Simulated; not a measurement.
## Ni3Pt: which magnetic order is lowest

A self-consistent run ends on one state, which hangs on the start. Several orders of Ni3Pt are therefore started and their energies compared.

Method: PBEsol; plane-wave spin-polarised DFT, collinear, PAW, self-consistent single point; PAW set soft_1.

## 1. Starting point

It takes space group Pm-3m (No. 221, cubic). Conventional cell: a = 3.625 Å, b = 3.625 Å, c = 3.625 Å, α = 90.00°, β = 90.00°, γ = 90.00°. Ni has 8 Ni at 2.56 Å and 4 Pt at 2.56 Å nearest. Nearest to Pt lie 12 Ni at 2.56 Å. Farther neighbours are not listed.

## 2. Run 1 (ferro +++)

The density is converged from the given moments; the state reached depends on that start.

All moments start parallel, the simplest order.

The input, input.yaml:

```yaml
crystal:
  lattice:
    - [3.62456679, 0.0, 0.0]
    - [0.0, 3.62456679, 0.0]
    - [0.0, 0.0, 3.62456679]
  atoms:
    - { symbol: Ni, position: [0.5, 0.0, 0.5], spin: 1.0 }
    - { symbol: Ni, position: [0.0, 0.5, 0.5], spin: 1.0 }
    - { symbol: Ni, position: [0.5, 0.5, 0.0], spin: 1.0 }
    - { symbol: Pt, position: [0.0, 0.0, 0.0] }
magnetization:
  spin_polarized: true
kpoints:
  mp_grid: { grid: [12, 12, 12] }
hamiltonian:
  xc: pbesol
  pseudopotentials: { kind: paw, paw: { folder: soft_1 }, xc_functional: pbe }
scf:
  occupations: { method: fermi_dirac, width: 0.1 }
  lower_state_search: "off"
checkpoint:
  write: ground.run
  compress: false
  write_wavefunctions: false
  write_every: 100000
```

Run with:

```console
> dft run input.yaml --threads 4 --pin off --max-ram 8192MiB --backend cpu --events-out ev --progress --plain --runs-dir out
```

Numbers of over 12 decimals in the logs are rounded to 6 here.

The program printed:

```text
Engine: dft, aarch64-unknown-linux-gnu
Pseudopotentials: kind: paw
Pseudopotential: Ni, paw, valence charge 18, recommended cutoff 420 eV (normal), soft_1/Ni.paw
Pseudopotential: Pt, paw, valence charge 18, recommended cutoff 420 eV (normal), soft_1/Pt.paw
Functional definition: PBEsol
  exchange = pbesol_x
  correlation = pbesol_c
Crystal: 4 atoms, lattice volume = 47.618 Å³
Basis set: ecut = 420 eV, 925 PW (Γ)
Bands: 45, of which v1, the nominal top of the filled ones, is band 36 counted from 1 (35 counted from 0)
Symmetry: 48 space group operations
Space group: Pm-3m (ITA 221), of the structure as read, at distance tolerance 3.6e-5 Å
Magnetic group: BNS 221.92 (UNI 1594), of the structure as read, at distance tolerance 3.6e-5 Å
k-points: 84 of 1728
Non-local potential: Ni, projectors of the file, l = 0: 3, l = 1: 2, l = 2: 3, l = 3: 1
Non-local potential: Pt, projectors of the file, l = 0: 3, l = 1: 2, l = 2: 2, l = 3: 1
PAW form: soft (Blöchl's): semilocal exchange-correlation on the pseudo side does not see the compensation charge
PAW frozen core: Ni, regenerated for the run's functional, and the local potential with it (the file was generated under x = pbe(κ = 0.804, μ = 0.219515), c = pbe(β = 0.066725))
PAW frozen core: Pt, regenerated for the run's functional, and the local potential with it (the file was generated under x = pbe(κ = 0.804, μ = 0.219515), c = pbe(β = 0.066725))
PAW one-centre angular grid: Ni, 590 points (default); XC on 64 Gauss nodes
PAW one-centre angular grid: Pt, 590 points (default); XC on 64 Gauss nodes
Initial density: superposition of atomic densities (chi_scale 0.1, normalization cell)
Starting moments: Σ|m| = 3 μB on 3 of 4 sites
Initial wavefunctions: pseudopotential atomic-orbital guess
Functional: x = pbesol(κ = 0.804, μ = 0.123457), c = pbesol(β = 0.046)
SCF iter   1: F=—  HF=-29804.994898 eV  |F-HF|=—  |Δ(HF+E_count)|=         —  Δρ=1.90e-1 (↑9.08e-2 ↓1.90e-1)  dr2=4.77e1  dr2_m=2.11e0  M=1.283 μB ∫|m|=1.312 μB  β_m=0.30  ethr=3.10e-3  ⟨swp⟩=5.5  Hψ=24426  notcnv=0  defer=59
preconditioner: auto → Kerker (q_TF=auto, 2.923 Å⁻¹)  [metal: Δε(μ)=0.006 eV  Ē_g=9.641 eV  σ=0.100 eV  W_gap=0.02  n_scr=18 (ndim 8)  ℏωp=34.0 eV  f_vac=0.000  D(μ)=5.25/eV (n_scr^D=80)]
spin=Collinear: Kerker preconditioning applied to the charge; magnetization (m = ρ↑ − ρ↓) channel mixes plain (no charge-response kernel on spin).
SCF iter   2: F=—  HF=-29801.438389 eV  |F-HF|=—  |Δ(HF+E_count)|=    3.56e0  Δρ=6.93e-2 (↑6.39e-2 ↓6.93e-2)  dr2=3.84e0  dr2_m=2.75e-2  M=2.338 μB ∫|m|=2.426 μB  β_m=0.30  ethr=3.10e-3  ⟨swp⟩=3.2  Hψ=16366  notcnv=0  defer=301
SCF iter   3: F=—  HF=-29800.748965 eV  |F-HF|=—  |Δ(HF+E_count)|=   6.89e-1  Δρ=2.47e-2 (↑1.82e-2 ↓2.47e-2)  dr2=7.49e-1  dr2_m=9.28e-2  M=2.038 μB ∫|m|=2.155 μB  β_m=0.30  ethr=3.10e-3  ⟨swp⟩=2.8  Hψ=12887  notcnv=0  defer=274
SCF iter   4: F=—  HF=-29800.652575 eV  |F-HF|=—  |Δ(HF+E_count)|=   9.64e-2  Δρ=9.05e-3 (↑8.28e-3 ↓9.05e-3)  dr2=4.49e-2  dr2_m=1.58e-2  M=2.141 μB ∫|m|=2.279 μB  β_m=1.00  ethr=1.04e-3  ⟨swp⟩=2.1  Hψ=10211  notcnv=0  defer=274
SCF iter   5: F=—  HF=-29800.686099 eV  |F-HF|=—  |Δ(HF+E_count)|=   3.35e-2  Δρ=1.29e-2 (↑5.73e-3 ↓1.29e-2)  dr2=1.37e-1  dr2_m=1.57e-2  M=2.239 μB ∫|m|=2.437 μB  β_m=1.00  ethr=6.23e-5  ⟨swp⟩=2.1  Hψ=13485  notcnv=0  defer=284
SCF iter   6: F=—  HF=-29800.666218 eV  |F-HF|=—  |Δ(HF+E_count)|=   1.99e-2  Δρ=2.47e-3 (↑2.47e-3 ↓1.94e-3)  dr2=7.61e-4  dr2_m=1.90e-3  M=2.203 μB ∫|m|=2.414 μB  β_m=0.30  ethr=6.23e-5  ⟨swp⟩=2.0  Hψ=10941  notcnv=0  defer=283
SCF iter   7: F=—  HF=-29800.669251 eV  |F-HF|=—  |Δ(HF+E_count)|=   3.03e-3  Δρ=2.77e-3 (↑1.32e-3 ↓2.77e-3)  dr2=1.64e-3  dr2_m=1.74e-3  M=2.195 μB ∫|m|=2.408 μB  β_m=0.30  ethr=1.06e-6  ⟨swp⟩=2.0  Hψ=12899  notcnv=0  defer=283
Mixer restart at iter 7: flushing history
spin-set hold released at iteration 7 (site moments contracting): the magnetisation degrees of freedom join the quasi-Newton model from the next iteration; the mixer history was flushed
SCF iter   8: F=—  HF=-29800.670553 eV  |F-HF|=—  |Δ(HF+E_count)|=   1.30e-3  Δρ=1.21e-3 (↑1.17e-3 ↓1.21e-3)  dr2=2.62e-4  dr2_m=5.80e-4  M=2.202 μB ∫|m|=2.417 μB  β_m=0.50  ethr=1.06e-6  ⟨swp⟩=2.3  Hψ=10440  notcnv=0  defer=283
SCF iter   9: F=—  HF=-29800.672045 eV  |F-HF|=—  |Δ(HF+E_count)|=   1.49e-3  Δρ=1.67e-3 (↑6.75e-4 ↓1.67e-3)  dr2=1.84e-3  dr2_m=1.54e-4  M=2.204 μB ∫|m|=2.421 μB  β_m=0.44  ethr=3.64e-7  ⟨swp⟩=2.0  Hψ=13170  notcnv=0  defer=283
SCF iter  10: F=—  HF=-29800.672028 eV  |F-HF|=—  |Δ(HF+E_count)|=   1.73e-5  Δρ=4.18e-4 (↑4.18e-4 ↓3.66e-4)  dr2=2.43e-5  dr2_m=6.08e-5  M=2.214 μB ∫|m|=2.434 μB  β_m=0.72  ethr=3.64e-7  ⟨swp⟩=2.0  Hψ=13099  notcnv=0  defer=283
SCF iter  11: F=—  HF=-29800.672057 eV  |F-HF|=—  |Δ(HF+E_count)|=   2.93e-5  Δρ=3.73e-4 (↑2.00e-4 ↓3.73e-4)  dr2=2.23e-5  dr2_m=3.32e-5  M=2.224 μB ∫|m|=2.445 μB  β_m=0.86  ethr=3.38e-8  ⟨swp⟩=2.0  Hψ=10963  notcnv=0  defer=283
SCF iter  12: F=—  HF=-29800.672072 eV  |F-HF|=—  |Δ(HF+E_count)|=   1.47e-5  Δρ=3.59e-4 (↑1.14e-4 ↓3.59e-4)  dr2=7.36e-5  dr2_m=6.97e-6  M=2.231 μB ∫|m|=2.454 μB  β_m=0.86  ethr=3.10e-8  ⟨swp⟩=2.2  Hψ=11694  notcnv=0  defer=283
SCF iter  13: F=—  HF=-29800.672063 eV  |F-HF|=—  |Δ(HF+E_count)|=   9.18e-6  Δρ=8.94e-5 (↑6.08e-5 ↓8.94e-5)  dr2=6.12e-6  dr2_m=1.15e-7  M=2.231 μB ∫|m|=2.454 μB  β_m=0.93  ethr=3.10e-8  ⟨swp⟩=2.5  Hψ=13913  notcnv=0  defer=283
SCF iter  14: F=—  HF=-29800.672063 eV  |F-HF|=—  |Δ(HF+E_count)|=   3.38e-7  Δρ=3.48e-5 (↑1.91e-5 ↓3.48e-5)  dr2=9.47e-7  dr2_m=3.34e-8  M=2.231 μB ∫|m|=2.455 μB  β_m=0.96  ethr=8.50e-9  ⟨swp⟩=1.0  Hψ=7281  notcnv=0  defer=283
iter 15 met the thresholds in force, and the SCF goes on: an eigenvalue changes by 0.57 meV, over its tolerance of 0.50 meV (output.eigenvalues, Limitations)
SCF iter  15: F=-29800.672062 eV  HF=-29800.672062 eV  |F-HF|=3.23e-8  |Δ(HF+E_count)|=   1.13e-7  Δρ=8.63e-6 (↑2.24e-6 ↓8.63e-6)  dr2=4.53e-8  dr2_m=5.70e-9  M=2.231 μB ∫|m|=2.455 μB  β_m=0.98  ethr=1.39e-10  ⟨swp⟩=2.1  Hψ=21769  notcnv=0
SCF iter  16: F=-29800.672062 eV  HF=-29800.672062 eV  |F-HF|=2.90e-9  |Δ(HF+E_count)|=   3.47e-9  Δρ=2.00e-6 (↑8.18e-7 ↓2.00e-6)  dr2=3.37e-9  dr2_m=2.34e-10  M=2.231 μB ∫|m|=2.455 μB  ethr=6.29e-11  ⟨swp⟩=1.0  Hψ=15528  notcnv=0
SCF 1 converged in 16 iterations: F = -29800.672062 eV  dr2 = 3.37e-9
  greatest PAW one-centre occupation: 1.001 electrons in one spin orbital (limit 2), on the Ni atom at site 2 (counted from 0), in its partial waves of l = 1
SCF converged after 16 iterations
an eigenvalue changed by more than its tolerance at an iteration that met the thresholds in force, so the SCF went on 1 time: the last check found none over its tolerance
Magnetization: 2.2312 μB (37.1156 up, 34.8844 down)
Absolute magnetization: 2.4567 μB (∫|ρ↑−ρ↓|, with the PAW one-centre terms)
Spin contamination: 0.0214 ħ² per cell (⟨S²⟩ above its minimum at these occupations)
Per-site moments (μB) at R_I (Å): [(0.672755, 1.057219), (0.672755, 1.057219), (0.672755, 1.057219), (0.306189, 1.057219)]
Free energy (F): -29800.672062 eV
Harris-Foulkes:  -29800.672062 eV  (|F-HF|=2.90e-9)
Internal energy: -29800.457141 eV  (E = F + TS)
E sigma→0 (E₀):  -29800.564602 eV
Entropy (-TS):   -0.214922 eV (-53.730 meV/atom)
Fermi energy:    19.551225 eV
--- Per-component energies (eV) ---
  E_band       = -971.892202
  E_kinetic    = 1614.393127
  E_local      = -9760.983146  (includes V_loc(G=0)·N_el)
  E_nonlocal   = -136.646696
  E_hartree    = 5064.094310
  E_xc         = -567.470898
  E_vxc        = -706.952620  (∫ρ·V_xc dr)
  E_paw        = -14211.602720  (= ΣΔE_a)
  E_vpaw       = -2109.900226  (= ΣTr[D̂ρ^β])
  E_aug_tail   = 0.004103  (compensation charges beyond the density's cutoff)
  E_ewald      = -11803.124121
  E_core_change = 0.878899  (= ΣΔE_core)
  E_smearing   = -0.214922  (= −TS)
  E_closure    = -0.000000  (closes the sum)
  Σ components = -29800.672062   (vs F -29800.672062, Δ=0.00e0)
```

Elapsed: 11 s, on 4 threads of Arm Neoverse V1, shared host; peak memory 0.51 GiB; 40 s of CPU time.

The column dr2 measures how far the density is from self-consistency, as an energy; F and HF (Harris–Foulkes) agree once it is small.

Site moment by atom:

```
atom  site moment (μB)
 Ni1             0.673
 Ni2             0.673
 Ni3             0.673
 Pt4             0.306
```

The run ends ferromagnetic, with moments up to 0.673 μB.

## 3. Run 2 (ferri ++−)

Opposed moments come next; the k mesh has the same density, so that energies compare.

input.yaml: that of step 2 with these lines changed.

```diff
@@ -8,3 +8,3 @@
     - { symbol: Ni, position: [0.0, 0.5, 0.5], spin: 1.0 }
-    - { symbol: Ni, position: [0.5, 0.5, 0.0], spin: 1.0 }
+    - { symbol: Ni, position: [0.5, 0.5, 0.0], spin: -1.0 }
     - { symbol: Pt, position: [0.0, 0.0, 0.0] }
```

The program printed:

```text
[...]
Crystal: 4 atoms, lattice volume = 47.618 Å³
Basis set: ecut = 420 eV, 925 PW (Γ)
Bands: 45, of which v1, the nominal top of the filled ones, is band 36 counted from 1 (35 counted from 0)
Symmetry: 16 space group operations
[...]
k-points: 196 of 1728
[...]
Starting moments: Σ|m| = 3 μB on 3 of 4 sites
[...]
SCF iter   1: F=—  HF=-29804.916218 eV  |F-HF|=—  |Δ(HF+E_count)|=         —  Δρ=1.69e-1 (↑1.44e-1 ↓1.69e-1)  dr2=4.91e1  dr2_m=2.95e0  M=0.520 μB ∫|m|=0.885 μB  β_m=0.30  ethr=3.10e-3  ⟨swp⟩=5.3  Hψ=56607  notcnv=0  defer=273
[...]
SCF iter  22: F=-29800.672062 eV  HF=-29800.672062 eV  |F-HF|=9.21e-9  |Δ(HF+E_count)|=   4.05e-9  Δρ=3.64e-6 (↑1.54e-6 ↓3.64e-6)  dr2=1.02e-8  dr2_m=5.53e-10  M=2.231 μB ∫|m|=2.455 μB  ethr=8.16e-12  ⟨swp⟩=1.2  Hψ=48426  notcnv=0
SCF 1 converged in 22 iterations: F = -29800.672062 eV  dr2 = 1.02e-8
[...]
SCF converged after 22 iterations
Magnetization: 2.2312 μB (37.1156 up, 34.8844 down)
Absolute magnetization: 2.4567 μB (∫|ρ↑−ρ↓|, with the PAW one-centre terms)
[...]
Per-site moments (μB) at R_I (Å): [(0.672758, 1.057219), (0.672758, 1.057219), (0.672739, 1.057219), (0.306193, 1.057219)]
Free energy (F): -29800.672062 eV
[...]
Internal energy: -29800.457141 eV  (E = F + TS)
E sigma→0 (E₀):  -29800.564602 eV
Entropy (-TS):   -0.214921 eV (-53.730 meV/atom)
Fermi energy:    19.551210 eV
[...]
```

It took 30 s on 4 threads; peak memory 0.77 GiB; 1.9 min of CPU time.

Site moment by atom:

```csv
atom,site moment (μB)
Ni1,0.673
Ni2,0.673
Ni3,0.673
Pt4,0.306
```

The run ends ferromagnetic, with moments up to 0.673 μB; some typed moments turned over.

## 4. Run 3 (antiferro q=(0,1/2,1/2) +−+−+−)

Wavevectors q are in fractions of the reciprocal vectors of the first cell as typed.

The cell is doubled to 8 atoms to hold this order.

input.yaml, the sections that differ from step 3:

```yaml
crystal:
  lattice:
    - [3.62456679, 0.0, 0.0]
    - [0.0, 7.24913358, 0.0]
    - [0.0, 3.62456679, 3.62456679]
  atoms:
    - { symbol: Ni, position: [0.5, 0.75, 0.5], spin: 1.0 }
    - { symbol: Ni, position: [0.5, 0.25, 0.5], spin: -1.0 }
    - { symbol: Ni, position: [0.0, 0.0, 0.5], spin: 1.0 }
    - { symbol: Ni, position: [0.0, 0.5, 0.5], spin: -1.0 }
    - { symbol: Ni, position: [0.5, 0.25, 0.0], spin: 1.0 }
    - { symbol: Ni, position: [0.5, 0.75, 0.0], spin: -1.0 }
    - { symbol: Pt, position: [0.0, 0.0, 0.0] }
    - { symbol: Pt, position: [0.0, 0.5, 0.0] }
kpoints:
  mp_grid: { grid: [12, 6, 12] }
# magnetization, hamiltonian, scf, checkpoint: as in step 3
```

The program printed:

```text
[...]
Crystal: 8 atoms, lattice volume = 95.235 Å³
Basis set: ecut = 420 eV, 1877 PW (Γ)
Bands: 90, of which v1, the nominal top of the filled ones, is band 72 counted from 1 (71 counted from 0)
Symmetry: 4 space group operations
[...]
k-points: 175 of 864 (time reversal used)
[...]
Starting moments: Σ|m| = 6 μB on 6 of 8 sites
[...]
Free energy (F): -59601.219171 eV
[...]
Internal energy: -59600.629738 eV  (E = F + TS)
E sigma→0 (E₀):  -59600.924454 eV
Entropy (-TS):   -0.589432 eV (-73.679 meV/atom)
Fermi energy:    19.466130 eV
[...]
[key lines of the parts left out:]
SCF converged after 25 iterations
Magnetization: 0.0000 μB (72.0000 up, 72.0000 down)
```

Run time: 1.9 min. Hardware: 4 threads; peak memory 1.7 GiB; 7.6 min of CPU time.

The site moment vanishes on all atoms.

The run ends non-magnetic by the rule used here (no moment over 0.15 μB; the largest is 0.000), 15.6 meV an atom above the first run in free energy.

## 5. Run 4 (antiferro q=(1/2,1/2,1/2) +−+−+−)

A self-consistent run from these starting moments shows which magnetic state they lead to.

The cell is doubled to 8 atoms to hold this order.

This run holds the same structure in another cell (a 3.625 → 7.249 Å, b 7.249 → 5.126 Å, α 45.0 → 60.0°, β 90.0 → 45.0°, γ 90.0 → 45.0°).

input.yaml, the sections that differ from step 4:

```yaml
crystal:
  lattice:
    - [7.24913358, 0.0, 0.0]
    - [3.62456679, 3.62456679, 0.0]
    - [3.62456679, 0.0, 3.62456679]
  atoms:
    - { symbol: Ni, position: [0.0, 0.0, 0.5], spin: 1.0 }
    - { symbol: Ni, position: [0.5, 0.0, 0.5], spin: -1.0 }
    - { symbol: Ni, position: [0.5, 0.5, 0.5], spin: 1.0 }
    - { symbol: Ni, position: [0.0, 0.5, 0.5], spin: -1.0 }
    - { symbol: Ni, position: [0.0, 0.5, 0.0], spin: 1.0 }
    - { symbol: Ni, position: [0.5, 0.5, 0.0], spin: -1.0 }
    - { symbol: Pt, position: [0.0, 0.0, 0.0] }
    - { symbol: Pt, position: [0.5, 0.0, 0.0] }
kpoints:
  mp_grid: { grid: [6, 12, 12] }
# magnetization, hamiltonian, scf, checkpoint: as in step 4
```

The program printed:

```text
[...]
Crystal: 8 atoms, lattice volume = 95.235 Å³
Basis set: ecut = 420 eV, 1837 PW (Γ)
Bands: 90, of which v1, the nominal top of the filled ones, is band 72 counted from 1 (71 counted from 0)
Symmetry: 12 space group operations
[...]
k-points: 98 of 864
[...]
Starting moments: Σ|m| = 6 μB on 6 of 8 sites
[...]
Free energy (F): -59601.219173 eV
[...]
Internal energy: -59600.629746 eV  (E = F + TS)
E sigma→0 (E₀):  -59600.924459 eV
Entropy (-TS):   -0.589427 eV (-73.678 meV/atom)
Fermi energy:    19.466113 eV
[...]
[key lines of the parts left out:]
SCF converged after 19 iterations
Magnetization: 0.0000 μB (72.0000 up, 72.0000 down)
```

Run time: 28 s. Hardware: 4 threads; peak memory 1.2 GiB; 1.8 min of CPU time.

The run ends non-magnetic by the rule used here (no moment over 0.15 μB; the largest is 0.000), 15.6 meV an atom above the first run in free energy.

## 6. Run 5 (antiferro q=(0,0,1/2) +−−++−)

The cell is doubled to 8 atoms to hold this order.

This run holds the same structure in another cell (a 7.249 → 3.625 Å, b 5.126 → 3.625 Å, c 5.126 → 7.249 Å, α 60.0 → 90.0°, β 45.0 → 90.0°, γ 45.0 → 90.0°).

input.yaml, the sections that differ from step 5:

```yaml
crystal:
  lattice:
    - [3.62456679, 0.0, 0.0]
    - [0.0, 3.62456679, 0.0]
    - [0.0, 0.0, 7.24913358]
  atoms:
    - { symbol: Ni, position: [0.5, 0.0, 0.25], spin: 1.0 }
    - { symbol: Ni, position: [0.5, 0.0, 0.75], spin: -1.0 }
    - { symbol: Ni, position: [0.0, 0.5, 0.25], spin: -1.0 }
    - { symbol: Ni, position: [0.0, 0.5, 0.75], spin: 1.0 }
    - { symbol: Ni, position: [0.5, 0.5, 0.0], spin: 1.0 }
    - { symbol: Ni, position: [0.5, 0.5, 0.5], spin: -1.0 }
    - { symbol: Pt, position: [0.0, 0.0, 0.0] }
    - { symbol: Pt, position: [0.0, 0.0, 0.5] }
kpoints:
  mp_grid: { grid: [12, 12, 6] }
# magnetization, hamiltonian, scf, checkpoint: as in step 5
```

The program printed:

```text
[...]
Crystal: 8 atoms, lattice volume = 95.235 Å³
Basis set: ecut = 420 eV, 1841 PW (Γ)
Bands: 90, of which v1, the nominal top of the filled ones, is band 72 counted from 1 (71 counted from 0)
Symmetry: 8 space group operations
[...]
k-points: 112 of 864 (time reversal used)
[...]
Starting moments: Σ|m| = 6 μB on 6 of 8 sites
[...]
Free energy (F): -59601.219168 eV
[...]
Internal energy: -59600.629738 eV  (E = F + TS)
E sigma→0 (E₀):  -59600.924453 eV
Entropy (-TS):   -0.589430 eV (-73.679 meV/atom)
Fermi energy:    19.466117 eV
[...]
[key lines of the parts left out:]
SCF converged after 25 iterations
Magnetization: 0.0000 μB (72.0000 up, 72.0000 down)
```

Wall time 72 s (4 threads); peak memory 1.2 GiB; 4.7 min of CPU time.

The run ends non-magnetic by the rule used here (no moment over 0.15 μB; the largest is 0.000), 15.6 meV an atom above the first run in free energy.

## 7. Ranking

Lowest of the starts tried; no proof of the ground state; «order kept» is no where a typed moment turned over or fell under 0.15 μB. Ranking, by row:

| typed order | final state | order kept | energy over the lowest (meV an atom) | energy (meV a magnetic atom) | largest moment (μB) | net moment (μB a cell) | atoms |
| --- | --- | --- | --- | --- | --- | --- | --- |
| ferro +++ | ferromagnetic | yes | 0 | 0 | 0.673 | 2.231 | 4 |
| ferri ++- | ferromagnetic | no | 0 | 0 | 0.673 | 2.231 | 4 |
| antiferro q=(1/2,1/2,1/2) +-+-+- | non-magnetic | no | 15.62 | 20.82 | 0 | 0 | 8 |
| antiferro q=(0,1/2,1/2) +-+-+- | non-magnetic | no | 15.62 | 20.83 | 0 | 0 | 8 |
| antiferro q=(0,0,1/2) +--++- | non-magnetic | no | 15.62 | 20.83 | 0 | 0 | 8 |

## 8. Summary of results

| Property | Result |
| --- | --- |
| lowest state found | ferromagnetic (typed ferro +++) |
| largest site moment in that state | 0.673 μB |
| net moment a cell in that state | 2.23 μB |
| next state | non-magnetic, 20.8 meV a magnetic atom higher |

Of the runs that finished, the ferromagnetic state from the start «ferro +++» lies lowest, with moments up to 0.673 μB, 21 meV a magnetic atom below the next, a non-magnetic state. That difference is the free energy gained by forming the moments at this smearing; at zero width it is larger. 4 of 5 starts lost or turned typed moments, so their energies belong to the state reached, not the one typed. These are free energies at a smearing of 0.1 eV; extrapolated to zero width the step to the next state is 34.1 meV a magnetic atom.

**Limits.** Only free energies at a smearing of 0.1 eV are compared; with states at the Fermi level the differences shift at zero width. Only 2 distinct end states were reached, which is no proof of the ground state: further patterns and wavevectors are not in the ranking. The cell is a computed entry of a database, at its computed volume; whether it is the phase that this substance takes at low temperature was not checked, so the results belong to this structure alone. The self-consistent state leaves out spin–orbit coupling, though moments sit on 4d or 5d atoms. The program's own search for lower states was off in the run that this rests on.

[Logs and program files are shortened in this print: banners, set-up blocks, solver, clock and traceback lines can be left out without a mark of their own.]

[Logs are printed without paths, hosts, clocks, repeated set-up lines and the standing remarks that a program may print on its own settings, such as how far it seeks lower states.]

[Hosts, paths, dates, database ids (printed as entryN), source tags and the programs' standing remarks are cut or masked in the printed files.]

[Where a cell is said to come from a database of computed structures, the database is the Materials Project.]
